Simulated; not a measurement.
# Charge state −3 of V_Si-H in SiO2 (P3_121), part 2 of 2

One charge state (−3) of a complex in SiO2 (P3_121), run in a cell of 72 host atoms with 1 Si taken out and 1 H put in.

Plane-wave PAW DFT, r2SCAN and HSE06; relaxation and single points of a defect supercell at fixed charge in a uniform background.

So far. Step 2 (Relaxation, r2SCAN): Neighbours of the added atoms: H72: O9 1.00, O13 1.73, Si37 2.40 Å.

**3. Geometry, HSE06**

Level of this step: plane-wave PAW DFT, HSE06; relaxation of all atoms of a supercell at fixed charge in a uniform background; PAW set soft_1.

A change of functional changes the forces, most of all where a carrier localises, so the structure is relaxed again under HSE06.

The sampling is now the zone centre alone.

qm3.hrelax/input.yaml

```yaml
crystal:
  checkpoint: "../qm3.relax.run"
  host: checkpoint
total_charge: -3
basis:
  ecutwfc: 420
  xc_grid: 2
hamiltonian:
  xc: hse06
  pseudopotentials: { kind: paw, paw: { folder: soft_1 } }
kpoints:
  mp_grid: { grid: [1, 1, 1] }
scf:
  occupations: { method: fixed }
  max_iter: 80
output:
  forces: true
  charged_corrections:
    epsilon: [2.49, 2.49, 2.52]
    static_epsilon: [4.64, 4.64, 4.86]
    defect_position: [0.265514, 0.265514, 0.5]
relax:
  f_tol: 0.03
  max_steps: 40
  escape_saddle: false
checkpoint:
  write: "../qm3.hrelax.run"
  compress: false
  write_wavefunctions: true
  write_every: 100000
```

Run with:

```bash
$ dft run input.yaml --threads 4 --pin off --max-ram 14131MiB --backend cpu --events-out ev --progress --plain --runs-dir out
```

Numbers of over 12 decimals in the logs are rounded to 6 here.

What it wrote:

```text
[...]
crystal.checkpoint: the structure is that of <dir>, a `relax` run, at its step 17: its result, under r2scan at a charge of -3 e; 72 atoms read, 0 with a starting moment; this deck's functional is hse06; no density is read with it (checkpoint.read); [...]
exact exchange: scf.exx.singularity resolves to wigner_seitz, which cuts the screened interaction at the faces of the exchange supercell's Wigner-Seitz cell, so that each pair interacts once, at the shortest of its separations (the periodic images that this [...]
[...]
davidson cushion auto → on  (no smearing: the cushion is to keep the highest requested band from converging to the state above it; pin scf.eigensolver.cushion to override)
Crystal: 72 atoms, lattice volume = 908.797 Å³
Basis set: ecut = 420 eV, 17845 PW (Γ), exchange–correlation on 144×144×150 points (8 copies of the dense FFT grid, shifted against one another)
Bands: 264, of which v1, the nominal top of the filled ones, is band 192 counted from 1 (191 counted from 0)
Symmetry: 1 space group operations
[...]
k-points: 1
[...]
SCF iter   1: F=—  HF=-41963.921949 eV  |F-HF|=—  |Δ(HF+E_count)|=         —  Δρ=1.19e-1  dr2=1.19e2  ethr=1.00e-1  ⟨swp⟩=6.0  Hψ=975  notcnv=0
[...]
SCF iter  11: F=-41933.477427 eV  HF=-41933.477427 eV  |F-HF|=4.51e-8  |Δ(HF+E_count)|=   1.61e-7  Δρ=4.01e-6  dr2=9.37e-8  ethr=1.38e-10  ⟨swp⟩=5.0  Hψ=856  notcnv=0
SCF 1 converged in 11 iterations: F = -41933.477427 eV  dr2 = 9.37e-8
[...]
Exchange kernel: α = 0.2500, screened, ω = 0.2079 Å⁻¹, Wigner–Seitz truncation, v(0) = 892.1128 eV·Å³, q-mesh 1×1×1, nearest image of the exchange supercell L = 9.84 Å, pair-density grid 45×45×54, without the augmentation charges, whose exchange is taken in [...]
Frozen-core exchange: fock
[...]
SCF iter   7: F=-41941.000636 eV  HF=-41941.000636 eV  |F-HF|=6.55e-8  |Δ(HF+E_count)|=   1.44e-5  Δρ=1.80e-5  dr2=2.41e-5  ethr=1.11e-8  ⟨swp⟩=4.0  Hψ=672  notcnv=0
SCF 2 stopped early in 7 iterations: F = -41941.000636 eV  dr2 = 2.41e-5
  Residual-converged pass: ⟨swp⟩=4.0  Hψ=824  notcnv=0  max |occ|·‖R‖ = 5.4e-6 eV (tolerance 6.7e-6 eV)  dr2=2.42e-5  dr2_onsite=1.41e-7  max |Δocc| = 0.0e0
hybrid outer 1: dexx = +1.365e-1 eV, tail = 1.55e-4 eV
SCF iter   1: F=—  HF=-41940.999618 eV  |F-HF|=—  |Δ(HF+E_count)|=         —  Δρ=6.39e-5  dr2=3.06e-5  ethr=2.02e-7  ⟨swp⟩=6.0  Hψ=702  notcnv=0
[...]
SCF iter   4: F=-41940.999614 eV  HF=-41940.999614 eV  |F-HF|=1.10e-8  |Δ(HF+E_count)|=   5.73e-9  Δρ=2.99e-6  dr2=2.47e-8  ethr=7.56e-11  ⟨swp⟩=6.0  Hψ=649  notcnv=0  defer=5
SCF 3 converged in 4 iterations: F = -41940.999614 eV  dr2 = 2.47e-8
[...]
hybrid outer 2: dexx = +1.845e-6 eV, tail = 7.90e-8 eV, Δε = 2.19e-3 eV (about 5.18e-5 eV left of the loop's levels), ΔF = 1.19e-2 eV/Å (tail 1.13e-3)
relax step   1: F+E_penalty+E_count = -41940.99961394 eV  Δ(F+E_penalty+E_count) = +0.000e0 eV  max|allowed force component| = 2.436e-1 eV/Å  Δτ_max = 0.0000 Å  (22 SCF iters, accepted)
[...]
relax step   2: F+E_penalty+E_count = -41941.00844014 eV  Δ(F+E_penalty+E_count) = -8.826e-3 eV  max|allowed force component| = 1.169e-1 eV/Å  Δτ_max = 0.0091 Å  (8 SCF iters, dr2 threshold 3.71e-6 eV, accepted)
relax step   3: F+E_penalty+E_count = -41941.01777545 eV  Δ(F+E_penalty+E_count) = -9.335e-3 eV  max|allowed force component| = 1.100e-1 eV/Å  Δτ_max = 0.0123 Å  (11 SCF iters, accepted)
relax step   4: F+E_penalty+E_count = -41941.01867188 eV  Δ(F+E_penalty+E_count) = -8.964e-4 eV  max|allowed force component| = 1.163e-1 eV/Å  Δτ_max = 0.0032 Å  (8 SCF iters, dr2 threshold 2.79e-6 eV, accepted)
relax step   5: F+E_penalty+E_count = -41941.01517695 eV  Δ(F+E_penalty+E_count) = +3.495e-3 eV  max|allowed force component| = 2.341e-1 eV/Å  Δτ_max = 0.0500 Å  (9 SCF iters, dr2 threshold 1.20e-5 eV, rejected (line search))
relax step   6: F+E_penalty+E_count = -41941.02253070 eV  Δ(F+E_penalty+E_count) = -3.859e-3 eV  max|allowed force component| = 7.792e-2 eV/Å  Δτ_max = 0.0146 Å  (11 SCF iters, accepted)
relax step   7: F+E_penalty+E_count = -41941.02310010 eV  Δ(F+E_penalty+E_count) = -5.694e-4 eV  max|allowed force component| = 8.099e-2 eV/Å  Δτ_max = 0.0094 Å  (9 SCF iters, dr2 threshold 2.73e-6 eV, accepted)
relax step   8: F+E_penalty+E_count = -41941.02381470 eV  Δ(F+E_penalty+E_count) = -7.146e-4 eV  max|allowed force component| = 7.061e-2 eV/Å  Δτ_max = 0.0128 Å  (9 SCF iters, dr2 threshold 2.95e-6 eV, accepted)
relax step   9: F+E_penalty+E_count = -41941.02426603 eV  Δ(F+E_penalty+E_count) = -4.513e-4 eV  max|allowed force component| = 3.731e-2 eV/Å  Δτ_max = 0.0052 Å  (8 SCF iters, dr2 threshold 3.79e-6 eV, accepted)
relax step  10: F+E_penalty+E_count = -41941.02444276 eV  Δ(F+E_penalty+E_count) = -1.767e-4 eV  max|allowed force component| = 3.142e-2 eV/Å  Δτ_max = 0.0150 Å  (11 SCF iters, accepted)
[...]
relax step  11: F+E_penalty+E_count = -41941.02467869 eV  Δ(F+E_penalty+E_count) = -2.359e-4 eV  max|allowed force component| = 1.334e-2 eV/Å  Δτ_max = 0.0102 Å  (9 SCF iters, accepted)
hybrid SCF converged: 2 outer / 9 inner (+0 warm-up), last move |dexx| = 1.50e-7 eV, tail = 1.77e-7 eV
Stability not checked: this state was not tested for a lower state beside it, because the functional holds exact exchange (a hybrid, or Hartree-Fock), whose exchange loop this test does not read (fock_operator; see scf.lower_state_search)
Free energy (F): -41941.024679 eV
[...]
Internal energy: -41941.024679 eV  (E = F + TS)
E sigma→0 (E₀):  -41941.024679 eV
Fermi energy:    3.514070 eV
[...]
--- Forces (eV/Å), atoms counted from 1 ---
  atom   1  Si    -0.00215850    -0.00118214    -0.00167494
  atom   2  Si    -0.00658571     0.00042792    -0.00150316
  [... 1 atom left out ...]
  atom   4  O      0.00677331    -0.00008160     0.00190229
  [... 4 atoms left out ...]
  atom   9  O     -0.00103608     0.00746267     0.01333781
  [... 1 atom left out ...]
  atom  11  Si     0.00387072    -0.00406045     0.00064126
  [... 1 atom left out ...]
  atom  13  O     -0.00127417    -0.00276686    -0.00233319
  [... 1 atom left out ...]
  atom  15  O     -0.00735647     0.00842242    -0.00133021
  [... 13 atoms left out ...]
  atom  29  Si     0.00319338    -0.00258672     0.00122826
  [... 1 atom left out ...]
  atom  31  O      0.00246958    -0.00144070    -0.00345843
  [... 5 atoms left out ...]
  atom  37  Si    -0.00375580    -0.00384444    -0.00522385
  [... 34 atoms left out ...]
  atom  72  H      0.00325597    -0.00145688    -0.00146983
  max |Σ_I F_I| component: 4.85e-4 eV/Å
[...]
--- Band table (eV) ---
[...]
guard bands above this table: 24 of the run's 264 bands. The solve was not asked for them (output.publish_guard_bands: true or output.eigenvalues: true publishes all)
--- Relaxed structure (11 steps of the walk, 10 accepted, 0 SCFs on fresh bases) ---
  F+E_penalty+E_count = -41941.02467869 eV   max|allowed force component| = 1.334e-2 eV/Å
  atoms:
    - { symbol: Si, position: [0.265808, 0.265687, -0.001884] }
    - { symbol: Si, position: [0.014032, 0.222658, 0.328759] }
    [... 1 atom left out ...]
    - { symbol: O, position: [0.148817, 0.189607, 0.348448] }
    [... 4 atoms left out ...]
    - { symbol: O, position: [0.465247, 0.318894, 0.458998] }
    [... 1 atom left out ...]
    - { symbol: Si, position: [0.222165, 0.010309, 0.669174] }
    [... 1 atom left out ...]
    - { symbol: O, position: [0.328270, 0.473197, 0.538896] }
    [... 1 atom left out ...]
    - { symbol: O, position: [0.186550, 0.142782, 0.648188] }
    [... 13 atoms left out ...]
    - { symbol: Si, position: [0.250646, 0.506213, 0.649360] }
    [... 1 atom left out ...]
    - { symbol: O, position: [0.283588, 0.938907, 0.556573] }
    [... 5 atoms left out ...]
    - { symbol: Si, position: [0.503204, 0.245896, 0.344247] }
    [... 34 atoms left out ...]
    - { symbol: H, position: [0.387661, 0.353165, 0.481281] }
```

Wall time 14 min (4 threads of Arm Neoverse V2, shared host); peak memory 2.1 GiB; 53 min of CPU time.

Step by step:

```
step  energy less that of the first step (eV)  largest force component (eV/Å)
   1                                   0.0000                          0.2436
   2                                  -0.0088                          0.1169
   3                                  -0.0182                          0.1100
   4                                  -0.0191                          0.1163
   5                                  -0.0156                          0.2341
   6                                  -0.0229                          0.0779
   7                                  -0.0235                          0.0810
   8                                  -0.0242                          0.0706
   9                                  -0.0247                          0.0373
  10                                  -0.0248                          0.0314
  11                                  -0.0251                          0.0133
```

Relaxation step 5 was tried and not accepted.

The atoms that moved most (Å):

```
atom      dx      dy      dz  length
 O30  -0.024  -0.015   0.034   0.044
 O42  -0.004  -0.028  -0.030   0.042
 H72  -0.005   0.034   0.014   0.037
 O32   0.032  -0.010   0.008   0.035
 O71  -0.021   0.008  -0.024   0.033
 O43  -0.024   0.020  -0.008   0.032
 O40   0.015  -0.019   0.021   0.032
 O35  -0.024   0.005  -0.019   0.031
```

The largest force component ends at 0.0133 eV/Å, within the tolerance of 0.03 eV/Å. The energy fell by 0.03 eV.

Neighbours of the ideal centre at the end:

```
atom  distance (Å)
 H72         1.092
  O9         1.818
 O13         1.864
 O15         1.924
  O4         1.927
Si29         2.932
 Si2         2.950
Si11         2.963
Si37         2.968
```

Neighbours of the added atoms: H72: O9 1.01, O13 1.68, Si37 2.41 Å.

**4. Single point on the relaxed structure**

This run also reports how far each state near the gap is spread.

qm3.hyb/input.yaml

```yaml
crystal:
  checkpoint: "../qm3.hrelax.run"
  host: checkpoint
total_charge: -3
basis:
  ecutwfc: 420
  xc_grid: 2
hamiltonian:
  xc: hse06
  pseudopotentials: { kind: paw, paw: { folder: soft_1 } }
kpoints:
  mp_grid: { grid: [1, 1, 1] }
scf:
  occupations: { method: fixed }
  max_iter: 80
output:
  forces: true
  charged_corrections:
    epsilon: [2.49, 2.49, 2.52]
    static_epsilon: [4.64, 4.64, 4.86]
    defect_position: [0.265514, 0.265514, 0.5]
  eigenvalues: true
  eigenstates: { localisation: true }
  populations: true
checkpoint:
  read: "../qm3.hrelax.run"
  write: "../qm3.hyb.run"
  compress: false
  write_wavefunctions: false
  write_every: 100000
```

What it wrote:

```text
[...]
Crystal: 72 atoms, lattice volume = 908.797 Å³
Basis set: ecut = 420 eV, 17845 PW (Γ), exchange–correlation on 144×144×150 points (8 copies of the dense FFT grid, shifted against one another)
Bands: 264, of which v1, the nominal top of the filled ones, is band 192 counted from 1 (191 counted from 0)
Symmetry: 1 space group operations
[...]
k-points: 1
[...]
Stability of the state it starts from, as read at its close in the unpolarized treatment: not read, because the functional holds exact exchange (a hybrid, or Hartree-Fock), whose exchange loop this test does not read (fock_operator)
[...]
Frozen-core exchange: fock
[...]
SCF iter   2: F=-41941.024679 eV  HF=-41941.024679 eV  |F-HF|=5.65e-9  |Δ(HF+E_count)|=   1.97e-8  Δρ=2.70e-6  dr2=1.86e-8  ethr=2.03e-11  ⟨swp⟩=3.0  Hψ=618  notcnv=0
SCF 1 converged in 2 iterations: F = -41941.024679 eV  dr2 = 1.86e-8
[...]
atom  29  Si     0.00323225    -0.00261179     0.00131018
  [... 1 atom left out ...]
  atom  31  O      0.00262132    -0.00148073    -0.00337423
  [... 5 atoms left out ...]
  atom  37  Si    -0.00369472    -0.00390205    -0.00511615
  [... 34 atoms left out ...]
  atom  72  H      0.00329833    -0.00150737    -0.00133143
  max |Σ_I F_I| component: 1.81e-4 eV/Å
[...]
F Makov-Payne    = n/a  (the rows are of the electrons' constant alone; dft place-levels tells what screens the charge)
[...]
--- Band table (eV) ---
[...]
--- Löwdin populations: 72 sites ---
  site symbol       q [e]
     0     Si      2.2174
     1     Si      2.3255
  [... 1 atom left out ...]
     3      O      6.9011
  [... 4 atoms left out ...]
     8      O      6.7513
  [... 1 atom left out ...]
    10     Si      2.3359
  [... 1 atom left out ...]
    12      O      6.8786
  [... 1 atom left out ...]
    14      O      6.8949
  [... 13 atoms left out ...]
    28     Si      2.3100
  [... 1 atom left out ...]
    30      O      6.8047
  [... 5 atoms left out ...]
    36     Si      2.2339
  [... 34 atoms left out ...]
    71      H      0.5688
  spilling = 0.013953 (of n_electrons = 384.000000)
[key lines of the parts left out:]
Free energy (F): -41941.024679 eV
Fermi energy:    3.514079 eV
```

Wall time 77 s (4 threads); peak memory 2.1 GiB; 4.8 min of CPU time.

The column dr2 measures how far the density is from self-consistency, as an energy; F and HF (Harris–Foulkes) agree once it is small.

From eigenstates.tsv, first k-point; energies on the run's zero. The participation number counts the atoms that a state is spread over, of 72; bands count from 0.

```
spin  band  energy (eV)  occupation  participation  largest share on  share
both   186        2.729        2.00            2.7               O13   0.59
both   187        2.863        2.00            2.2               O13   0.66
both   188        3.130        2.00            2.7                O4   0.55
both   189        3.329        2.00            2.2                O4   0.65
both   190        3.448        2.00            2.0               O15   0.70
both   191        3.514        2.00            2.6               O15   0.55
both   192        8.603        0.00           64.5               O60   0.02
both   193       10.606        0.00           54.0               O61   0.04
both   194       10.629        0.00           52.7               O67   0.04
both   195       10.911        0.00           56.4               O59   0.04
both   196       10.989        0.00           53.4               O66   0.04
```

Under HSE06 at the zone centre alone, the highest filled state is spread over 3 of 72 atoms, and the lowest empty one, 5.09 eV above it, is spread over 65 of 72 atoms.

Löwdin populations of the atoms near the centre, and their excess over far atoms of the same element, which can also hold differences between inequivalent host sites (the log counts sites from 0):

```
atom  distance from the centre (Å)  electrons  excess
 H72                          1.09      0.569       -
  O9                          1.82      6.751  -0.050
 O13                          1.86      6.879   0.077
 O15                          1.92      6.895   0.093
  O4                          1.93      6.901   0.099
Si29                          2.93      2.310   0.087
 Si2                          2.95      2.325   0.103
Si11                          2.96      2.336   0.113
```

**5. Single point**

The energy is taken again at one point at (¼, ¼, ¼), on the same structure.

The sampling is now one point at (¼, ¼, ¼).

qm3.hybq/input.yaml, as its differences from qm3.hyb/input.yaml of step 4:

```diff
@@ -11,3 +11,3 @@
 kpoints:
-  mp_grid: { grid: [1, 1, 1] }
+  mp_grid: { grid: [1, 1, 1], shift: [0.25, 0.25, 0.25] }
 scf:
@@ -22,7 +22,5 @@
   eigenvalues: true
-  eigenstates: { localisation: true }
-  populations: true
 checkpoint:
   read: "../qm3.hrelax.run"
-  write: "../qm3.hyb.run"
+  write: "../qm3.hybq.run"
   compress: false
```

What it wrote:

```text
[...]
Warning: kpoints.mp_grid.shift: disabling space-group detection — at a shift other than 0 and half a step a hybrid functional's run that is held to the crystal's symmetry can end above its lowest state, and by default nothing tells of it, so the full k-mesh [...]
[...]
Crystal: 72 atoms, lattice volume = 908.797 Å³
Basis set: ecut = 420 eV, 17845 PW (Γ), exchange–correlation on 144×144×150 points (8 copies of the dense FFT grid, shifted against one another)
Bands: 264, of which v1, the nominal top of the filled ones, is band 192 counted from 1 (191 counted from 0)
Symmetry: 1 space group operations
k-points: 1
[...]
SCF iter   5: F=-41933.403153 eV  HF=-41933.403215 eV  |F-HF|=6.30e-5  |Δ(HF+E_count)|=   8.92e-4  Δρ=1.59e-4  dr2=1.73e-4  ethr=1.06e-6  ⟨swp⟩=4.0  Hψ=614  notcnv=0
SCF 1 stopped early in 5 iterations: F = -41933.403153 eV  dr2 = 1.73e-4
[...]
Frozen-core exchange: fock
[...]
Internal energy: -41941.084213 eV  (E = F + TS)
E sigma→0 (E₀):  -41941.084213 eV
Fermi energy:    3.503427 eV
[...]
--- Forces (eV/Å), atoms counted from 1 ---
  atom   1  Si    -0.00039250     0.00080616    -0.00153662
  atom   2  Si    -0.01568973     0.01228358    -0.00583538
  [... 1 atom left out ...]
  atom   4  O      0.01111814     0.00432719    -0.00507092
  [... 4 atoms left out ...]
  atom   9  O     -0.00263054     0.00728379     0.02022657
  [... 1 atom left out ...]
  atom  11  Si     0.01909738    -0.00707428     0.00555629
  [... 1 atom left out ...]
  atom  13  O      0.00253069    -0.00690448    -0.01155696
  [... 1 atom left out ...]
  atom  15  O     -0.00865808     0.01796917     0.00387965
  [... 13 atoms left out ...]
  atom  29  Si    -0.00001037     0.00201829     0.00788405
  [... 1 atom left out ...]
  atom  31  O      0.00090900     0.00333929    -0.00477831
  [... 5 atoms left out ...]
  atom  37  Si     0.00215053    -0.00337523    -0.00683356
  [... 34 atoms left out ...]
  atom  72  H      0.00246938     0.00069909    -0.00001860
  max |Σ_I F_I| component: 2.11e-4 eV/Å
[...]
--- Band table (eV) ---
[...]
[key lines of the parts left out:]
Free energy (F): -41941.084213 eV
```

The job ended after 4.5 min (4 threads; peak memory 2.7 GiB; 17 min of CPU time).

Under HSE06 at one point at (¼, ¼, ¼) the largest force component on this structure is 0.02 eV/Å. Filled and empty levels lie 5.91 eV apart.

**6. Results**

| Property | Result |
| --- | --- |
| charge | −3 |
| total moment | none, the run has no spin polarisation |
| energy gained in the first finished relaxation of this state as set up | 5.73 eV, from the start as set up |
| largest displacement from the places given at the start (HSE06) | 0.72 Å, counted against the far atoms |
| atoms nearest to the centre (HSE06) | H 1.09, O 1.82, O 1.86, O 1.92, O 1.93, Si 2.93, Si 2.95, Si 2.96, Si 2.97 Å |
| highest filled state at the first k-point | spread over 3 of 72 atoms |
| lowest empty state at the first k-point | 5.09 eV above it, spread over 65 of 72 atoms |

In words: At charge −3 the cell relaxes by 5.73 eV from its start (a figure that depends in part on that start) in its first finished relaxation; after the last one (HSE06) atoms stand up to 0.72 Å from the places given at the start; at the first k-point the highest filled state is spread over 3 of 72 atoms and the lowest empty one lies 5.09 eV above it. The energy fell by 5.731 eV from the randomly displaced start; against the sites as typed, H72 ends farthest off, by 0.66 Å, once the mean shift is taken out. Under HSE06, first to last step the energy falls by 0.025 eV; the largest move, 0.044 Å, is that of O30. Limits: one k-point off the zone centre stands for the whole zone.

[Logs are printed without paths, hosts, clocks, repeated set-up lines and the standing remarks that a program may print on its own settings, such as how far it seeks lower states.]

[Hosts, paths, dates, database ids (printed as entryN), source tags and the programs' standing remarks are cut or masked in the printed files.]

[A defect's name tells the site on which it was built; relaxed atoms can leave that site.]

[For some hosts the program warned that the k-mesh of the response run may be too coarse for force constants and the static dielectric constant; such warnings are not shown here.]
